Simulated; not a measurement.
# From LDA to G0W0: AgSbO3 (Fd-3m), part 2 of 2

How far does one-shot GW move the LDA gap of AgSbO3 (Fd-3m)?

LDA, then G0W0 on it, plane waves, PAW. Known limits of the many-body steps: finite bands, screening cutoff and k mesh; no spin-orbit coupling in G0W0; d shells not analysed; screening cutoff under 40 eV in some runs.

So far. Step 2 (Bands along the symmetry lines): Over mesh and path the gap is 0.366 eV, direct, at k = Γ. Step 3 (The quasiparticle correction): Over all 3 irreducible mesh points the G0W0 gap is 1.958 eV, from k = (0.000, 0.000, -0.500) to k = Γ. The LDA gap of this run on the mesh is 0.364 eV. Other states bound it: the two that bound the G0W0 gap lie 0.368 eV apart in LDA, so state for state the correction is 1.958 − 0.368 = +1.590 eV, while gap against gap it is 1.958 − 0.364 = +1.594 eV.

In doubt: one-shot GW on d or f shells is unsure (step 3), so the values of those runs are not to be relied on; masses and optical values from hybrid runs of this build are listed as unsure (in some of the runs), which bears on the screening that GW takes from such a start.

**4. Spin-orbit coupling in LDA**

This run has two-component orbitals with spin-orbit coupling.

This step: DFT, LDA with spin-orbit coupling, plane waves, PAW.

input.yaml reads:

```yaml
crystal:
  lattice:
    - [0.0, 5.12212, 5.12212]
    - [5.12212, 0.0, 5.12212]
    - [5.12212, 5.12212, 0.0]
  atoms:
    - { symbol: Ag, position: [0.125, 0.125, 0.125] }
    - { symbol: Ag, position: [0.625, 0.125, 0.125] }
    - { symbol: Ag, position: [0.125, 0.125, 0.625] }
    - { symbol: Ag, position: [0.125, 0.625, 0.125] }
    - { symbol: Sb, position: [0.625, 0.625, 0.625] }
    - { symbol: Sb, position: [0.125, 0.625, 0.625] }
    - { symbol: Sb, position: [0.625, 0.625, 0.125] }
    - { symbol: Sb, position: [0.625, 0.125, 0.625] }
    - { symbol: O, position: [0.551006, 0.948994, 0.948994] }
    - { symbol: O, position: [0.698994, 0.301006, 0.698994] }
    - { symbol: O, position: [0.948994, 0.551006, 0.551006] }
    - { symbol: O, position: [0.301006, 0.698994, 0.301006] }
    - { symbol: O, position: [0.948994, 0.551006, 0.948994] }
    - { symbol: O, position: [0.698994, 0.698994, 0.301006] }
    - { symbol: O, position: [0.551006, 0.948994, 0.551006] }
    - { symbol: O, position: [0.301006, 0.301006, 0.698994] }
    - { symbol: O, position: [0.698994, 0.301006, 0.301006] }
    - { symbol: O, position: [0.948994, 0.948994, 0.551006] }
    - { symbol: O, position: [0.301006, 0.698994, 0.698994] }
    - { symbol: O, position: [0.551006, 0.551006, 0.948994] }
kpoints:
  mp_grid: { grid: [4, 4, 4] }
  band_path:
    path:
      - [0.0, 0.0, 0.0]
      - [0.5, 0.0, 0.5]
      - [0.625, 0.25, 0.625]
      - [0.375, 0.375, 0.75]
      - [0.5, 0.5, 0.5]
      - [0.5, 0.25, 0.75]
    npoints: 1
hamiltonian:
  xc: lda
scf:
  occupations: { method: fermi_dirac, width: 0.02 }
  n_extra_bands: 20
magnetization:
  noncollinear: true
  spin_orbit: true
output:
  eigenvalues: true
```

The run is started by

```sh
$ dft run input.yaml --threads 24 --pin off --max-ram 82944MiB --backend cuda --events-out ev --progress --plain --runs-dir out --devices 1 --max-vram 78GiB
```

Numbers of over 12 decimals in the logs are rounded to 6 here.

Output:

```text
[...]
GPUs: using 1 of 1 available (devices: 1).
[...]
non-collinear run that drives no moment, with spin-orbit: no starting moment large enough to seed its density (crystal.atoms[].spin), no starting occupations that ask for one, no magnetisation constraint and no magnetic field, so the semilocal B_xc is pinned to zero
[...]
Crystal: 20 atoms, lattice volume = 268.769 Å³
Basis set: ecut = 420 eV, 5209 PW (Γ)
Bands: 228, of which v1, the nominal top of the filled ones, is band 208 counted from 1 (207 counted from 0)
Symmetry: 48 space group operations + 48 with time reversal
[...]
k-points: 8 of 64
Projection manifold: j_resolved (fully-relativistic pseudo-atomic orbitals)
[...]
SCF iter   1: F=—  HF=-61853.914443 eV  |F-HF|=—  |Δ(HF+E_count)|=         —  Δρ=8.00e-2  dr2=2.52e1  dr2_m=0.00e0 (ungated)  ethr=3.10e-3  |M|=0.00e0 ∫|m|=0.00e0 μB  |m|>n=0.0e0 m-floor=0.0e0 τ_xc=0.0e0  β_m=0.30  ⟨swp⟩=6.4  Hψ=4376  notcnv=0  defer=26
[...]
spin=Noncollinear: Resta preconditioning applied to the charge; magnetization (m_x, m_y, m_z) channels mix plain (no charge-response kernel on spin).
SCF iter   2: F=—  HF=-61849.076660 eV  |F-HF|=—  |Δ(HF+E_count)|=    4.84e0  Δρ=4.85e-2  dr2=1.05e1  dr2_m=0.00e0 (ungated)  ethr=3.10e-3  |M|=0.00e0 ∫|m|=0.00e0 μB  |m|>n=0.0e0 m-floor=0.0e0 τ_xc=0.0e0  β_m=0.52  ⟨swp⟩=2.0  Hψ=1498  notcnv=0  defer=126
[...]
SCF iter   4: F=—  HF=-61845.816475 eV  |F-HF|=—  |Δ(HF+E_count)|=   2.13e-1  Δρ=2.62e-3  dr2=2.52e-2  dr2_m=0.00e0 (ungated)  ethr=3.53e-4  |M|=0.00e0 ∫|m|=0.00e0 μB  |m|>n=0.0e0 m-floor=0.0e0 τ_xc=0.0e0  β_m=0.83  ⟨swp⟩=2.8  Hψ=1535  notcnv=0  defer=112
[...]
SCF 1 converged in 10 iterations: F = -61845.811113 eV  dr2 = 6.69e-9
[...]
SCF converged after 10 iterations
[...]
```

It took 2.3 s on 1 × NVIDIA GB200 (shared by 2 runs) with 24 threads of Arm Neoverse V2, shared host; peak memory 1.7 GiB; 10 s of CPU time.

Numbers from this step:

```
gap                  : 0.2444 eV
valence top at       : Γ
conduction bottom at : Γ
least direct gap     : 0.2444 eV
```

Over mesh and listed points the gap is 0.244 eV, direct, at k = Γ. LDA+SOC against LDA: 0.244 − 0.366 = −0.122 eV, with the same mesh, set of files (read in its fully relativistic form for the spin-orbit run) and cutoff, and both edges at the same k points. The spin-orbit run sees mesh and listed points alone, so its gap is an upper bound: the coupling can move an edge off these points, and the change over the zone, its sign included where it is small, is not known.

**5. Side by side**

Each gap is the least one over the points named; times are wall times on shared hosts, not benchmarks. A G0W0 time includes the run's own self-consistent start. Runs with listed points see these and the mesh alone, so an edge that moves elsewhere is missed. Rows marked * are further runs, not shown as steps, whose inputs differ from the G0W0 step on the same start in the columns given; solver thresholds can differ too.

```csv
level,mesh,"files, cutoff","bands summed, screening",points,gap (eV),valence top,conduction bottom,least direct gap (eV),time
LDA,4×4×4,"soft_2 PAW, 420 eV",-,mesh and path,0.366,Γ,Γ,0.366,2.6 s
LDA+SOC,4×4×4,"soft_2 PAW, 420 eV",-,mesh and listed points,0.244,Γ,Γ,0.244,2.3 s
G0W0@LDA*,2×2×2,"soft_2 PAW, 420 eV","252, 39 eV",all 3 irreducible mesh points,2.063,"(0.000, 0.000, -0.500)",Γ,2.087,1.9 s
G0W0@LDA*,2×2×2,"soft_2 PAW, 420 eV","524, 78 eV",all 3 irreducible mesh points,1.861,"(0.000, 0.000, -0.500)",Γ,1.884,3 s
G0W0@LDA,2×2×2,"soft_2 PAW, 420 eV","1008, 130 eV",all 3 irreducible mesh points,1.958,"(0.000, 0.000, -0.500)",Γ,1.977,5.3 s
G0W0@LDA*,2×2×2,"soft_2 PAW, 420 eV","524, 78 eV, plasmon pole",all 3 irreducible mesh points,1.898,"(0.000, 0.000, -0.500)",Γ,1.923,2.7 s
```

**6. What came out**

| Quantity | Value |
| --- | --- |
| LDA gap over mesh and path | 0.366 eV, direct, at k = Γ |
| G0W0@LDA gap over all 3 irreducible mesh points | 1.958 eV, from k = (0.000, 0.000, -0.500) to k = Γ |
| LDA+SOC gap over mesh and listed points | 0.244 eV |
| GW settings | 2×2×2 mesh, 904 empty bands, screening to 130 eV |
| known limits | finite bands, screening cutoff and k mesh; no spin-orbit coupling in G0W0; d shells not analysed; screening cutoff under 40 eV in some runs |

Over all 3 irreducible mesh points the G0W0 gap is 1.958 eV, from k = (0.000, 0.000, -0.500) to k = Γ. The LDA gap of this run on the mesh is 0.364 eV. Other states bound it: the two that bound the G0W0 gap lie 0.368 eV apart in LDA, so state for state the correction is 1.958 − 0.368 = +1.590 eV, while gap against gap it is 1.958 − 0.364 = +1.594 eV. The valence state moves by 8.666 − 9.353 = −0.687 eV and the conduction state by 10.624 − 9.721 = +0.903 eV, on the run's own scale; with 252 bands the edge states move by −0.415 and +1.280 eV, so the split between the edges depends on the bands and cutoff. Both edges that LDA shows over mesh and path lie at k points where levels were corrected. G0W0 has the valence top at another k point than that. Levels at other points were not corrected, so a lower G0W0 gap elsewhere in the zone is not ruled out. From 252 bands and 39 eV to 1008 bands and 130 eV the gap moves by 1.958 − 2.063 = −0.105 eV (rung by rung 2.063, 1.861, 1.958 eV); bands and screening cutoff rise together, so their parts are not told apart. The gap turns back along the series (2.063, 1.861, 1.958 eV), so no line is drawn and the limit is not known. With the plasmon pole model in place of the contour deformation model and all else as in the G0W0@LDA row with 524 bands, the gap differs by 1.898 − 1.861 = +0.037 eV. G0W0 on other starts in this series, not shown as steps and not all at these settings: 2.771 eV on HSE06 (2×2×2, soft_2 PAW, 524 bands, 78 eV) and 3.006 eV on PBE0 (2×2×2, soft_2 PAW, 524 bands, 78 eV). LDA+SOC against LDA: 0.244 − 0.366 = −0.122 eV, with the same mesh, set of files (read in its fully relativistic form for the spin-orbit run) and cutoff, and both edges at the same k points. The spin-orbit run sees mesh and listed points alone, so its gap is an upper bound: the coupling can move an edge off these points, and the change over the zone, its sign included where it is small, is not known. What spin-orbit coupling does to the G0W0 levels was not computed, so no sum with the G0W0 gap is formed. The G0W0 runs are scalar-relativistic. One-shot GW is known to converge slowly in bands for compounds with shallow d shells. The cell holds Ag; the filling of the d shell and its place against the gap were not analysed here. No pair of G0W0 runs that differ in the mesh alone is shown (2×2×2 is a supercell whose nearest images lie 14 Å apart), so the error from the mesh is not known here. G0W0@LDA runs of this series with other atomic data on the same mesh, not shown as steps, give 1.873 eV (hard PAW, 930 eV, 536 bands, screening to 78 eV; the table's row with the same empty bands and screening cutoff has 1.861 eV); where bands and cutoffs differ too, the part of the files is not isolated. A screening cutoff under 40 eV is crude: G0W0@LDA with 252 bands at 39 eV.

[Paths, hosts, dates, memory and timing lines, banners, echoed tables and standing remarks are left out of the program output.]

[Logs are printed without paths, hosts, clocks, repeated set-up lines and the standing remarks that a program may print on its own settings, such as how far it seeks lower states.]

[Runs of the session that timed out or met a known fault of the program may be left out.]

[Cells called generated may have been cut or substituted from an entry of the Crystallography Open Database or the Materials Project.]

[Hosts, paths, dates, database ids (printed as entryN), source tags and the programs' standing remarks are cut or masked in the printed files.]

[Where an RPA ε∞ is given, it is that of the G0W0 mesh and is not shown converged in it. Names of k-points follow the symmetry that the program found, which can be lower than the space group named. Band edges on a path are those of the sampled points; other points can move an edge, and change direct to indirect where valleys lie close.]

[Hybrid gaps are those of their k-mesh and are not shown converged in it.]
